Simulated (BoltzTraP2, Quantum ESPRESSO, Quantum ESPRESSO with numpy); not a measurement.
# Strain and the band edges of GaAs, part 2 of 2

What does a small strain do to the gap and valleys of GaAs?

Quantum ESPRESSO 7.5; DFT PBEsol, scalar-relativistic, plane waves, PseudoDojo norm-conserving pseudopotentials.

So far. Step 10 (Ground state of the strained cell: along z, -1 %): The run ends at a pressure of 0.98 GPa.

## Step 14: Ground state of the strained cell: shear along [111], -1 %

The same strain reversed: the difference of the two runs gives the linear term.

The cell differs from the one that the last finished run ended in (a 4.038 → 3.958 Å, b 4.038 → 3.958 Å, c 4.038 → 3.958 Å, α 58.7 → 61.3°, β 58.7 → 61.3°, γ 58.7 → 61.3°).

The input, relax.in:

```
&control
   calculation = 'relax'
   prefix = 'x'
   outdir = './tmp'
   pseudo_dir = './pseudo'
   tprnfor = .true.
   tstress = .true.
   forc_conv_thr = 2.0d-05
   etot_conv_thr = 1.0d-07
   nstep = 40
/
&system
   ibrav = 0
   nat = 2
   ntyp = 2
   ecutwfc = 84.0
   occupations = 'fixed'
   nbnd = 16
/
&electrons
   conv_thr = 1.0d-10
   mixing_beta = 0.7
   electron_maxstep = 100
/
&ions
/
ATOMIC_SPECIES
 Ga     69.7230  Ga.upf
 As     74.9216  As.upf
CELL_PARAMETERS angstrom
    -0.056537000    2.798581500    2.798581500
     2.798581500   -0.056537000    2.798581500
     2.798581500    2.798581500   -0.056537000
ATOMIC_POSITIONS crystal
 Ga     0.000000000   0.000000000   0.000000000
 As     0.750000000   0.750000000   0.750000000
K_POINTS automatic
 8 8 8 0 0 0
```

Started as:

```console
> OMP_NUM_THREADS=1 mpirun -n 8 pw.x -nk 8 -in relax.in > relax.out
```

The job ended after 30 s (8 MPI ranks of Intel Xeon 6975P-C (Granite Rapids), shared host; peak memory 0.25 GiB; 3.9 min of CPU time).

The relaxation ends 2.0 meV an atom lower, with a largest force of 5.9e-4 eV/Å.

## Step 15: Strained cell: shear along [111], -1 %

The input, bands.in:

```
&control
  verbosity = 'high'
   calculation = 'bands'
   prefix = 'x'
   outdir = './tmp'
   pseudo_dir = './pseudo'
/
&system
  nbnd = 22
   ibrav = 0
   nat = 2
   ntyp = 2
   ecutwfc = 84.0
   occupations = 'fixed'
/
&electrons
  diago_full_acc = .true.
  diago_thr_init = 1.0d-9
   conv_thr = 1.0d-10
   mixing_beta = 0.7
   electron_maxstep = 100
/
ATOMIC_SPECIES
 Ga     69.7230  Ga.upf
 As     74.9216  As.upf
CELL_PARAMETERS angstrom
    -0.056537000    2.798581500    2.798581500
     2.798581500   -0.056537000    2.798581500
     2.798581500    2.798581500   -0.056537000
ATOMIC_POSITIONS crystal
 Ga     0.001488089   0.001488089   0.001488089
 As     0.748511911   0.748511911   0.748511911
K_POINTS crystal
 6
   0.000000000  0.000000000  0.000000000 1
   0.000000000  0.500000000  0.000000000 1
   0.500000000  0.000000000  0.000000000 1
   0.000000000  0.000000000  0.500000000 1
   0.500000000  0.500000000  0.500000000 1
   0.000000000  0.000000000  0.000000000 1
```

Started as:

```console
> OMP_NUM_THREADS=1 mpirun -n 8 pw.x -nk 8 -in bands.in > bands.out
```

Run time: 1.7 s. Hardware: 8 MPI ranks; peak memory 0.25 GiB; 12 s of CPU time.

From the highest filled level of the list; bands 1 to 14 are filled. Levels at the listed points:

```tsv
k1	k2	k3	band 12 (eV)	band 13 (eV)	band 14 (eV)	band 15 (eV)	band 16 (eV)	band 17 (eV)
0	0	0	-0.2054	-0.2054	0	0.3034	3.474	3.474
0	0.5	0	-6.821	-1.284	-1.162	0.8915	4.464	4.584
0.5	0	0	-6.821	-1.284	-1.162	0.8915	4.464	4.584
0	0	0.5	-6.821	-1.284	-1.162	0.8915	4.464	4.584
0.5	0.5	0.5	-6.744	-1.419	-1.419	0.5165	4.322	4.322
0	0	0	-0.2054	-0.2054	0	0.3034	3.474	3.474
```

## Step 16: Deformation potentials

Levels of different cells share no zero. Differences between bands need none; single edges are taken against the potential at the nuclei and a deep semicore band.

This step: DFT PBEsol, scalar-relativistic, plane waves, PseudoDojo norm-conserving pseudopotentials (Quantum ESPRESSO with numpy post-processing).

Numbers from this step:

```
bulk modulus                            : 70.8 GPa
conduction volume potential             : -8.721 eV, from the deepest semicore band
valence volume potential                : -1.29 eV, from the deepest semicore band
C11                                     : 111 GPa
C12                                     : 50.4 GPa
C44                                     : 54.8 GPa
shear deformation potential b           : -1.919 eV (Bir-Pikus, valence band at Γ)
shear deformation potential d           : -4.383 eV (Bir-Pikus, valence band at Γ)
Ξu of the L valleys                     : 14.18 eV, Herring-Vogt Xi_u of that conduction valley
effective acoustic potentials           : 8.72, 6.34 eV, electrons and holes, as the scattering model takes them: the volume part, with a shear part where a uniaxial potential or b and d were obtained; below cubic symmetry the r.m.s. over the strain directions that were run, each counted once
volume deformation potential of the gap : -7.431 eV, dE_gap/dlnV
pressure coefficient of the gap         : 104.9 meV/GPa
```

Central differences at +-0.01; hydro per unit volume strain; trig: xy = yz = xz; mean over a degenerate set; potential at the nuclei: smooth potential under a Gaussian of 0.2 Å, mean over atoms; neither reference gives absolute potentials. Deformation, by row:

```tsv
strain	band	point	kx (Å⁻¹)	ky (Å⁻¹)	kz (Å⁻¹)	dE/d(strain), from the electrostatic potential at the nuclei (eV)	the same from the deepest semicore band (eV)	lowest branch less the mean (eV)	highest branch less the mean (eV)
hydro	conduction	Γ	0	0	0	-8.809	-8.721	-	-
hydro	conduction	L	-0.556	0.556	-0.556	-4.143	-4.056	-	-
hydro	valence	Γ	0	0	0	-1.377	-1.29	0	0
zz	conduction	Γ	0	0	0	-8.81	-8.731	-	-
zz	conduction	L	-0.556	0.556	-0.556	-4.139	-4.06	-	-
zz	valence	Γ	0	0	0	-1.378	-1.298	-3.838	1.919
trig	conduction	Γ	0	0	0	-0.654	-0.623	-	-
trig	conduction	L	-0.556	0.556	-0.556	-9.452	-9.421	-	-
trig	conduction	L	-0.556	-0.556	-0.556	28.37	28.4	-	-
trig	valence	Γ	0	0	0	0.182	0.213	-15.18	7.592
```

One per cent more volume, by uniform scaling, moves the gap of 0.44 eV by -74 meV.

## Step 17: What came out

| Item | Value |
| --- | --- |
| bulk modulus | 70.8 GPa |
| conduction volume potential | -8.721 eV, from the deepest semicore band |
| valence volume potential | -1.29 eV, from the deepest semicore band |
| C11 | 111 GPa |
| C12 | 50.4 GPa |
| C44 | 54.8 GPa |
| shear deformation potential b | -1.919 eV (Bir-Pikus, valence band at Γ) |
| shear deformation potential d | -4.383 eV (Bir-Pikus, valence band at Γ) |
| Ξu of the L valleys | 14.18 eV, Herring-Vogt Xi_u of that conduction valley |
| effective acoustic potentials | 8.72, 6.34 eV, electrons and holes, as the scattering model takes them: the volume part, with a shear part where a uniaxial potential or b and d were obtained; below cubic symmetry the r.m.s. over the strain directions that were run, each counted once |
| volume deformation potential of the gap | -7.431 eV, dE_gap/dlnV |
| pressure coefficient of the gap | 104.9 meV/GPa |

What this shows: The gap changes by -7.43 eV per unit of uniform volume strain, and by 105 meV per GPa of hydrostatic pressure. Uniform shrinking of the cell opens the gap. Strain of the matching symmetry splits the higher L valleys, which are nearly empty at low doping. Differences between bands need no reference. Shifts of a single edge depend on the reference, and neither one used here is absolute. Spin–orbit coupling is left out, which can shift and split bands of the heavier elements.

Calculation against experiment:

| quantity | measured | PBEsol PseudoDojo norm-conserving, Quantum ESPRESSO |
| --- | --- | --- |
| band gap (direct gap) (eV) | 1.412 | 0.44 (-0.97 eV) |

Measured values from arxiv:0805.2212 (2008).

Verdict: The band gap is off by -0.97 eV: a clear miss. Local and semilocal functionals usually give gaps below the measured ones. Zero-point and thermal motion shift the measured gap. No cell relaxation is part of this session.

[Launcher and loader lines and one remark on files are left out of these logs.]

[Logs are printed without paths, hosts, clocks, repeated set-up lines and the standing remarks that a program may print on its own settings, such as how far it seeks lower states.]

[Hosts, paths, dates, database ids (printed as entryN), source tags and the programs' standing remarks are cut or masked in the printed files.]
